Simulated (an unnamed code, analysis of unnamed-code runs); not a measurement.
Computed results, one entry a study.

**LaOF (R-3m), nudged elastic band: Na_i hop between interstitial places (q = +1)**

The cell holds 37 atoms: 12 La, 12 O, 12 F and 1 Na. Its edges and angles: a = 8.026 Å, b = 12.040 Å, c = 7.079 Å, α = 73.5°, β = 73.5°, γ = 60.0°. It derives from LaOF (space group R-3m). Nearest the centre at fractional (0.750, 0.333, 0.500): F29 at 1.35 Å, F24 at 1.35 Å, Na37 at 2.00 Å, La25 at 2.23 Å, La20 at 2.26 Å, F6 at 3.11 Å, F5 at 3.11 Å, O22 at 3.12 Å. The cell carries charge +1.

```yaml
method: plane-wave PAW DFT, PBEsol; relaxation of all atoms of a defect supercell at fixed charge in a uniform background (and 3 further levels or steps)
program: the unnamed code and analysis of the unnamed code runs 0.2.0
settings_of_one_run: cutoff 420 eV, 1×1×1 k-mesh, hop length ideal 4.01283 Å
cost: 6 runs, 2.1 min in all on 4 threads of Intel Xeon 6975P-C (Granite Rapids), shared host (the runs of this entry)
notes: The cell carries charge +1 in a uniform background. One k-point samples the zone, so gaps and level spacings can miss the band edges. What this leaves open: periodic copies of the defect are only 7.1 Å apart; spin–orbit coupling, which can matter with heavy atoms, is left out.
barrier_forward: 2.79 eV (in doubt, see below)
barrier_backward: 2.79 eV
end_less_start: 0.00 eV
hop_length: 4.00 Å
band_iterations_as_the_log_counts_them: 13
barrier_from_single_points_pbesol_denser_k_mesh: 2.83 eV (in doubt, see below)
```

The top of the band lies 2.79 eV above the start and 2.79 eV above the end, which are alike in energy and neighbours. In at least one step between neighbouring images a covalent bond changes partner or an atom goes far. The images sample such a step coarsely, so the top may lie higher.

**LaOF (R-3m), nudged elastic band: Na_i hop between interstitial places (q = 0)**

The cell holds 37 atoms: 12 La, 12 O, 12 F and 1 Na. Cell: a = 8.026 Å, b = 12.040 Å, c = 7.079 Å, α = 73.5°, β = 73.5°, γ = 60.0°. It derives from LaOF (space group R-3m). Nearest the centre at fractional (0.750, 0.333, 0.500): F24 at 1.33 Å, F29 at 1.36 Å, Na37 at 2.03 Å, La25 at 2.22 Å, La20 at 2.25 Å, O21 at 3.08 Å, F6 at 3.11 Å, F5 at 3.11 Å.

```yaml
method: plane-wave PAW DFT, PBEsol; relaxation of all atoms of a defect supercell (and 3 further levels or steps)
program: the unnamed code and analysis of the unnamed code runs 0.2.0
settings_of_one_run: cutoff 420 eV, 1×1×1 k-mesh, hop length ideal 4.01283 Å
cost: 7 runs, 8.8 min in all on 4 threads of Intel Xeon 6975P-C (Granite Rapids), shared host (the runs of this entry)
notes: The run is spin-polarised, with a total moment of 1.00 μB a cell (absolute 1.03). One k-point samples the zone, so gaps and level spacings can miss the band edges. On the mesh of more k-points the top lies 2.78 eV above the start and 2.78 eV above the end, so the band’s own sampling is not converged. Keep in mind: sampling at the zone centre alone can move energies of charged and open-shell states by tenths of an eV or more in cells of this size; periodic copies of the defect are only 7.1 Å apart; PBEsol makes the gap too small and tends to spread out bound carriers; spin–orbit coupling, which can matter with heavy atoms, is left out.
barrier_forward: 2.68 eV (in doubt, see below)
barrier_backward: 2.68 eV
end_less_start: 0.00 eV
hop_length: 4.03 Å
band_iterations_as_the_log_counts_them: 13
barrier_from_single_points_pbesol_denser_k_mesh: 2.78 eV (in doubt, see below)
```

The top of the band lies 2.68 eV above the start and 2.68 eV above the end, which are alike in energy and neighbours. In at least one step between neighbouring images a covalent bond changes partner or an atom goes far. The images sample such a step coarsely, so the top may lie higher.

[Logs are printed without paths, hosts, clocks, repeated set-up lines and the standing remarks that a program may print on its own settings, such as how far it seeks lower states.]

[Hosts, paths, dates, database ids (printed as entryN), source tags and the programs' standing remarks are cut or masked in the printed files.]
